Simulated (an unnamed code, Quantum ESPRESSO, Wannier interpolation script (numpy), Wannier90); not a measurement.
**Spin Hall response of AgPd**

Aim: the intrinsic spin Hall conductivity of AgPd and its change with filling.

Main program and level: unnamed code; PBE, plane waves, spinors with spin–orbit coupling; Wannier interpolation.

### 1. Starting point

It takes space group P-6m2 (No. 187, hexagonal). The conventional cell has a = 2.814 Å, b = 2.814 Å, c = 4.679 Å, α = 90.00°, β = 90.00°, γ = 120.00°. Nearest to Ag lie 6 Ag at 2.81 Å and 6 Pd at 2.85 Å. Pd has 6 Pd at 2.81 Å and 6 Ag at 2.85 Å nearest. Farther neighbours are not listed.

The cell is taken from the Materials Project. The cell comes from a database of computed structures and need not be a phase that has been made.

### 2. Self-consistent run

A spin Hall current needs spin–orbit coupling here, so the states are spinors from the start. The run fixes the density and the energy scale for the windows of the Wannier step. A path through the zone is solved too, as a test for the model.

input.yaml

```yaml
crystal:
  lattice:
    - [2.8140808407, 0.0, 0.0]
    - [-1.4070404204, 2.4370654964, 0.0]
    - [0.0, 0.0, 4.67899081]
  atoms:
    - { symbol: Ag, position: [0.0, 0.0, 0.5] }
    - { symbol: Pd, position: [0.66666667, 0.33333333, 0.0] }
kpoints:
  mp_grid: { grid: [9, 9, 5] }
  band_path:
    path:
      - [0.0, 0.0, 0.0]
      - [0.5, 0.0, 0.0]
      - [0.3333333333, 0.3333333333, 0.0]
      - [0.0, 0.0, 0.0]
      - [0.0, 0.0, 0.5]
      - [0.5, 0.0, 0.5]
    npoints: 15
scf:
  occupations: { method: fermi_dirac, width: 0.05 }
  n_extra_bands: 17
  max_iter: 120
hamiltonian:
  xc: pbe
magnetization:
  noncollinear: true
  spin_orbit: true
output:
  write_bands: true
  eigenvalues: true
checkpoint:
  write: ck
basis:
  ecutwfc: "450 eV"
```

Launch:

```console
dft run input.yaml --threads 2 --pin off --max-ram 6144MiB --backend cpu --events-out ev --progress --plain --runs-dir out
```

Numbers of over 12 decimals in the logs are rounded to 6 here.

The program printed:

```text
scf.n_extra_bands = 17 over 37 filled bands (N_el = 37.0): the run solves 54 bands
Engine: dft, aarch64-unknown-linux-gnu
Pseudopotentials: kind: paw_fr
Pseudopotential: Ag, paw_fr, valence charge 19, recommended cutoff 420 eV (normal), Ag.paw#standard-fr
Pseudopotential: Pd, paw_fr, valence charge 18, recommended cutoff 420 eV (normal), Pd.paw#standard-fr
Functional definition: PBE
  parameter kappa = 0.804
  parameter beta = 0.066725
  exchange = pbe_x(kappa = kappa, mu = beta*pi^2/3)
  correlation = pbe_c(beta = beta)
non-collinear run that drives no moment, with spin-orbit: no starting moment large enough to seed its density (crystal.atoms[].spin), no starting occupations that ask for one, no magnetisation constraint and no magnetic field, so the semilocal B_xc is pinned to zero
Crystal: 2 atoms, lattice volume = 32.089 Å³
Basis set: ecut = 450 eV, 701 PW (Γ)
Bands: 54, of which v1, the nominal top of the filled ones, is band 37 counted from 1 (36 counted from 0)
Symmetry: 12 space group operations + 12 with time reversal
Magnetic group: BNS 187.210 (UNI 1440), of the structure as read, at distance tolerance 3.2e-5 Å
k-points: 36 of 405 (time reversal used)
Projection manifold: j_resolved (fully-relativistic pseudo-atomic orbitals)
Non-local potential: Ag, projectors of the file, l = 0: 3, l = 1: 4, l = 2: 4, l = 3: 2
Non-local potential: Pd, projectors of the file, l = 0: 2, l = 1: 4, l = 2: 4, l = 3: 2
PAW form: soft (Blöchl's): semilocal exchange-correlation on the pseudo side does not see the compensation charge
PAW one-centre angular grid: Ag, 590 points (default); XC on 96 Gauss nodes
PAW one-centre angular grid: Pd, 590 points (default); XC on 64 Gauss nodes
Initial density: superposition of atomic densities (chi_scale 0.1, normalization cell, long waves kept (reshape's long-wave potential 0.00 eV rms))
Initial wavefunctions: pseudopotential atomic-orbital guess
Functional: x = pbe(κ = 0.804, μ = 0.219515), c = pbe(β = 0.066725)
SCF iter   1: F=—  HF=-14571.310033 eV  |F-HF|=—  |Δ(HF+E_count)|=         —  Δρ=2.08e-1  dr2=2.20e1  dr2_m=0.00e0 (ungated)  ethr=3.10e-3  |M|=0.00e0 ∫|m|=0.00e0 μB  |m|>n=0.0e0 m-floor=0.0e0 τ_xc=0.0e0  β_m=0.30  ⟨swp⟩=6.9  Hψ=9054  notcnv=0  defer=165
preconditioner: auto → Kerker (q_TF=auto, 2.794 Å⁻¹)  [metal: Δε(μ)=0.006 eV  Ē_g=14.845 eV  σ=0.050 eV  W_gap=0.03  n_scr=10 (ndim 8)  ℏωp=30.0 eV  f_vac=0.000  D(μ)=1.91/eV (n_scr^D=22)]
spin=Noncollinear: Kerker preconditioning applied to the charge; magnetization (m_x, m_y, m_z) channels mix plain (no charge-response kernel on spin).
SCF iter   2: F=—  HF=-14568.507989 eV  |F-HF|=—  |Δ(HF+E_count)|=    2.80e0  Δρ=7.75e-2  dr2=3.47e0  dr2_m=0.00e0 (ungated)  ethr=3.10e-3  |M|=0.00e0 ∫|m|=0.00e0 μB  |m|>n=0.0e0 m-floor=0.0e0 τ_xc=0.0e0  β_m=0.38  ⟨swp⟩=2.5  Hψ=3547  notcnv=0  defer=354
SCF iter   3: F=—  HF=-14567.989179 eV  |F-HF|=—  |Δ(HF+E_count)|=   5.19e-1  Δρ=2.79e-2  dr2=2.81e-1  dr2_m=0.00e0 (ungated)  ethr=3.10e-3  |M|=0.00e0 ∫|m|=0.00e0 μB  |m|>n=0.0e0 m-floor=0.0e0 τ_xc=0.0e0  β_m=0.63  ⟨swp⟩=2.0  Hψ=2704  notcnv=0  defer=370
SCF iter   4: F=—  HF=-14567.946865 eV  |F-HF|=—  |Δ(HF+E_count)|=   4.23e-2  Δρ=7.52e-3  dr2=1.89e-2  dr2_m=0.00e0 (ungated)  ethr=7.60e-4  |M|=0.00e0 ∫|m|=0.00e0 μB  |m|>n=0.0e0 m-floor=0.0e0 τ_xc=0.0e0  β_m=0.65  ⟨swp⟩=2.9  Hψ=3314  notcnv=0  defer=374
SCF iter   5: F=—  HF=-14567.943307 eV  |F-HF|=—  |Δ(HF+E_count)|=   3.56e-3  Δρ=3.15e-3  dr2=3.52e-3  dr2_m=0.00e0 (ungated)  ethr=5.11e-5  |M|=0.00e0 ∫|m|=0.00e0 μB  |m|>n=0.0e0 m-floor=0.0e0 τ_xc=0.0e0  β_m=0.82  ⟨swp⟩=2.4  Hψ=2267  notcnv=0  defer=374
SCF iter   6: F=—  HF=-14567.942672 eV  |F-HF|=—  |Δ(HF+E_count)|=   6.35e-4  Δρ=1.43e-3  dr2=8.92e-4  dr2_m=0.00e0 (ungated)  ethr=9.52e-6  |M|=0.00e0 ∫|m|=0.00e0 μB  |m|>n=0.0e0 m-floor=0.0e0 τ_xc=0.0e0  β_m=0.90  ⟨swp⟩=2.4  Hψ=2368  notcnv=0  defer=374
SCF iter   7: F=—  HF=-14567.942524 eV  |F-HF|=—  |Δ(HF+E_count)|=   1.48e-4  Δρ=3.41e-4  dr2=7.64e-5  dr2_m=0.00e0 (ungated)  ethr=2.41e-6  |M|=0.00e0 ∫|m|=0.00e0 μB  |m|>n=0.0e0 m-floor=0.0e0 τ_xc=0.0e0  β_m=0.91  ⟨swp⟩=1.0  Hψ=1572  notcnv=0  defer=374
SCF iter   8: F=—  HF=-14567.942510 eV  |F-HF|=—  |Δ(HF+E_count)|=   1.45e-5  Δρ=9.91e-5  dr2=2.30e-6  dr2_m=0.00e0 (ungated)  ethr=2.07e-7  |M|=0.00e0 ∫|m|=0.00e0 μB  |m|>n=0.0e0 m-floor=0.0e0 τ_xc=0.0e0  β_m=0.95  ⟨swp⟩=2.5  Hψ=2568  notcnv=0  defer=374
SCF iter   9: F=—  HF=-14567.942510 eV  |F-HF|=—  |Δ(HF+E_count)|=   3.07e-7  Δρ=2.47e-5  dr2=1.62e-7  dr2_m=0.00e0 (ungated)  ethr=6.22e-9  |M|=0.00e0 ∫|m|=0.00e0 μB  |m|>n=0.0e0 m-floor=0.0e0 τ_xc=0.0e0  β_m=0.98  ⟨swp⟩=2.1  Hψ=2512  notcnv=0  defer=374
SCF iter  10: F=-14567.942510 eV  HF=-14567.942510 eV  |F-HF|=8.80e-10  |Δ(HF+E_count)|=   2.49e-9  Δρ=4.42e-6  dr2=5.90e-9  dr2_m=0.00e0 (ungated)  ethr=2.70e-10  |M|=0.00e0 ∫|m|=0.00e0 μB  |m|>n=0.0e0 m-floor=0.0e0 τ_xc=0.0e0  ⟨swp⟩=8.8  Hψ=7685  notcnv=0
SCF 1 converged in 10 iterations: F = -14567.942510 eV  dr2 = 5.90e-9
  greatest PAW one-centre occupation: 1.000 electrons in one spin orbital (limit 2), on the Ag atom at site 0 (counted from 0), in its partial waves of l = 0
NSCF: frozen V_eff on 76 k-points
SCF converged after 10 iterations
Magnetization: |M| = 0.0000 μB,  M = (+0.0000, +0.0000, +0.0000) μB
Absolute magnetization: 0.0000 μB (∫|m|)
  site 0: m = (+0.0000, +0.0000, +0.0000) μB, |m| = 0.0000 μB  (R = 1.16 Å)
  site 1: m = (+0.0000, +0.0000, +0.0000) μB, |m| = 0.0000 μB  (R = 1.16 Å)
Free energy (F): -14567.942510 eV
Harris-Foulkes:  -14567.942510 eV  (|F-HF|=8.80e-10)
Internal energy: -14567.935075 eV  (E = F + TS)
E sigma→0 (E₀):  -14567.938792 eV
Entropy (-TS):   -0.007435 eV (-3.718 meV/atom)
Fermi energy:    18.053963 eV
--- Per-component energies (eV) ---
  E_band       = -378.633580
  E_kinetic    = 1042.082203
  E_local      = -3973.337011  (includes V_loc(G=0)·N_el)
  E_nonlocal   = 294.694327
  E_hartree    = 1722.546245
  E_xc         = -353.811253
  E_vxc        = -446.886959  (∫ρ·V_xc dr)
  E_paw        = -7655.393223  (= ΣΔE_a)
  E_vpaw       = -740.277590  (= ΣTr[D̂ρ^β])
  E_aug_tail   = 0.000332  (compensation charges beyond the density's cutoff)
  E_ewald      = -5644.716695
  E_smearing   = -0.007435  (= −TS)
  E_closure    = 0.000000  (closes the sum)
  Σ components = -14567.942510   (vs F -14567.942510, Δ=0.00e0)
--- Band table (eV; the first three rows and the last of 36) ---
  k-point 0: bands = [... 33 lower, 15.9749, 17.2343, 17.2343, 17.4649, 17.4649, 18.3968, 18.3968, 23.3897, ... 13 higher]
  k-point 1: bands = [... 33 lower, 16.0470, 17.0156, 17.0156, 17.2841, 17.2841, 17.4365, 17.4575, 25.2679, ... 13 higher]
  k-point 2: bands = [... 33 lower, 15.9318, 16.1830, 16.1830, 17.2143, 17.2143, 17.3984, 17.4131, 28.7320, ... 13 higher]
  k-point 35: bands = [... 33 lower, 16.5412, 17.3056, 17.3376, 23.0978, 23.2360, 23.9508, 24.0026, 24.4270, ... 13 higher]
```

Elapsed: 20 s, on 2 threads of Arm Neoverse V1, shared host; peak memory 0.47 GiB.

The column dr2 measures how far the density is from self-consistency, as an energy; F and HF (Harris–Foulkes) agree once it is small.

Read from the output:

* Fermi energy: 18.05 eV

The run, held to time reversal, converged; its Fermi energy lies at 18.05 eV on this program's zero.

### 3. Overlaps and projections

The dense sums are done on a tight-binding model made from this coarse mesh. The frozen window covers the Fermi energy, where the model has to be best; the outer window reaches high to give the trial orbitals states to project on.

Trial orbitals: Ag 5s, Ag 5p, Ag 4d, Pd 5s, Pd 5p and Pd 4d (36 spinor functions). The windows are counted from the Fermi energy of the run before: outer to 39.1 eV above it, frozen to 3.0 eV.

input.yaml, the sections that differ from step 2:

```yaml
kpoints:
  mp_grid: { grid: [9, 9, 5] }
checkpoint:
  read: ck
output:
  wannier:
    kmesh: [6, 6, 3]
    projections:
      - { species: Ag, l: s, shell: 5 }
      - { species: Ag, l: p, shell: 5 }
      - { species: Ag, l: d, shell: 4 }
      - { species: Pd, l: s, shell: 5 }
      - { species: Pd, l: p, shell: 5 }
      - { species: Pd, l: d, shell: 4 }
    seedname: w
    disentanglement: { window: [10.65, 57.16], frozen_window: [10.65, 21.05] }
# crystal, scf, hamiltonian, magnetization, basis: as in step 2
```

The program printed:

```text
Ag: the file doesn't list 5p, so it is added from the neutral free atom; the dataset's partial waves leave at most 1.1e-2 of an orbital's norm unspanned inside its sphere
Pd: the file doesn't list 5s, so it is added from the neutral free atom; the dataset's partial waves leave at most 7.1e-5 of an orbital's norm unspanned inside its sphere
Pd: the file doesn't list 5p, so it is added from the neutral free atom; the dataset's partial waves leave at most 3.7e-4 of an orbital's norm unspanned inside its sphere
[...]
Crystal: 2 atoms, lattice volume = 32.089 Å³
Basis set: ecut = 450 eV, 701 PW (Γ)
Bands: 54, of which v1, the nominal top of the filled ones, is band 37 counted from 1 (36 counted from 0)
Symmetry: 12 space group operations + 12 with time reversal
[...]
k-points: 36 of 405 (time reversal used)
Projection manifold: j_resolved (fully-relativistic pseudo-atomic orbitals)
[...]
Stability of the state it starts from, as read at its close in the noncollinear treatment: not read negative (Ritz values of 1 − χ₀K, real part plus size of imaginary part, from 0.96 to 1.1, by its mixing steps under the symmetry group of the SCF that read it)
[...]
iter 1 solved again at ethr=5.78e-6 eV; its pass at ethr=3.10e-3 eV (dr2=2.14e-3 eV) is discarded
SCF iter   1: F=—  HF=-14567.942520 eV  |F-HF|=—  |Δ(HF+E_count)|=         —  Δρ=5.41e-6  dr2=7.15e-9  dr2_m=0.00e0 (ungated)  ethr=5.78e-6  |M|=0.00e0 ∫|m|=0.00e0 μB  |m|>n=0.0e0 m-floor=0.0e0 τ_xc=0.0e0  β_m=0.30  ⟨swp⟩=3.4  Hψ=12680  notcnv=0  defer=2
eigensolver tolerance schedule: the retry pair's looser diagonalisation over-reported the residual by 298804.41 of it (diagonalisation noise at an unbounded share of the residual, at the tolerance the schedule requests for it); recorded, not acted on — ethr = c·dr2/N_el stays at c = 1.0e-1
[...]
SCF iter   2: F=—  HF=-14567.942510 eV  |F-HF|=—  |Δ(HF+E_count)|=   1.05e-5  Δρ=3.72e-6  dr2=3.95e-9  dr2_m=0.00e0 (ungated)  ethr=1.93e-11  |M|=0.00e0 ∫|m|=0.00e0 μB  |m|>n=0.0e0 m-floor=0.0e0 τ_xc=0.0e0  β_m=0.40  ⟨swp⟩=6.9  Hψ=7972  notcnv=0
SCF iter   3: F=-14567.942510 eV  HF=-14567.942510 eV  |F-HF|=5.97e-10  |Δ(HF+E_count)|=  4.84e-10  Δρ=2.77e-6  dr2=2.23e-9  dr2_m=0.00e0 (ungated)  ethr=1.07e-11  |M|=0.00e0 ∫|m|=0.00e0 μB  |m|>n=0.0e0 m-floor=0.0e0 τ_xc=0.0e0  ⟨swp⟩=1.0  Hψ=4053  notcnv=0
SCF 1 converged in 3 iterations: F = -14567.942510 eV  dr2 = 2.23e-9
[...]
NSCF: frozen V_eff on 18 k-points
the Wannier pass solved 18 of the 108 points of its mesh, and has the states at the others by symmetry: states obtained by the crystal's operations at points that were solved too leave a residual of 4.59e-13 eV (read by the count's bands and the next), within 8.33e-6 eV
[...]
SCF converged after 3 iterations
Magnetization: |M| = 0.0000 μB,  M = (+0.0000, +0.0000, +0.0000) μB
Absolute magnetization: 0.0000 μB (∫|m|)
  site 0: m = (+0.0000, +0.0000, +0.0000) μB, |m| = 0.0000 μB  (R = 1.16 Å)
  site 1: m = (+0.0000, +0.0000, +0.0000) μB, |m| = 0.0000 μB  (R = 1.16 Å)
Free energy (F): -14567.942510 eV
[...]
Internal energy: -14567.935075 eV  (E = F + TS)
E sigma→0 (E₀):  -14567.938792 eV
Entropy (-TS):   -0.007435 eV (-3.718 meV/atom)
Fermi energy:    18.053955 eV
[...]
--- Band table (eV; the first three rows and the last of 36) ---
  k-point 0: bands = [... 33 lower, 15.9749, 17.2343, 17.2343, 17.4649, 17.4649, 18.3968, 18.3968, 23.3897, ... 13 higher]
  k-point 1: bands = [... 33 lower, 16.0470, 17.0156, 17.0156, 17.2841, 17.2841, 17.4365, 17.4575, 25.2679, ... 13 higher]
  k-point 2: bands = [... 33 lower, 15.9318, 16.1830, 16.1830, 17.2143, 17.2143, 17.3984, 17.4131, 28.7320, ... 13 higher]
  k-point 35: bands = [... 33 lower, 16.5412, 17.3056, 17.3376, 23.0978, 23.2360, 23.9508, 24.0026, 24.4270, ... 13 higher]
```

Elapsed: 46 s, on 2 threads; peak memory 0.93 GiB; 85 s of CPU time.

The run wrote the overlaps, projections and energies for the next step.

(Continued in part 2 of 3.)

[Logs and program files are shortened in this print: banners, set-up blocks, solver, clock and traceback lines can be left out without a mark of their own.]

[Logs are printed without paths, hosts, clocks, repeated set-up lines and the standing remarks that a program may print on its own settings, such as how far it seeks lower states.]

[Hosts, paths, dates, database ids (printed as entryN), source tags and the programs' standing remarks are cut or masked in the printed files.]

[Where a cell is said to come from a database of computed structures, the database is the Materials Project.]

[Lattice constants of own cells that a recipe calls measured were typed without a cited source.]

[This study's Quantum ESPRESSO runs used version 7.5.]
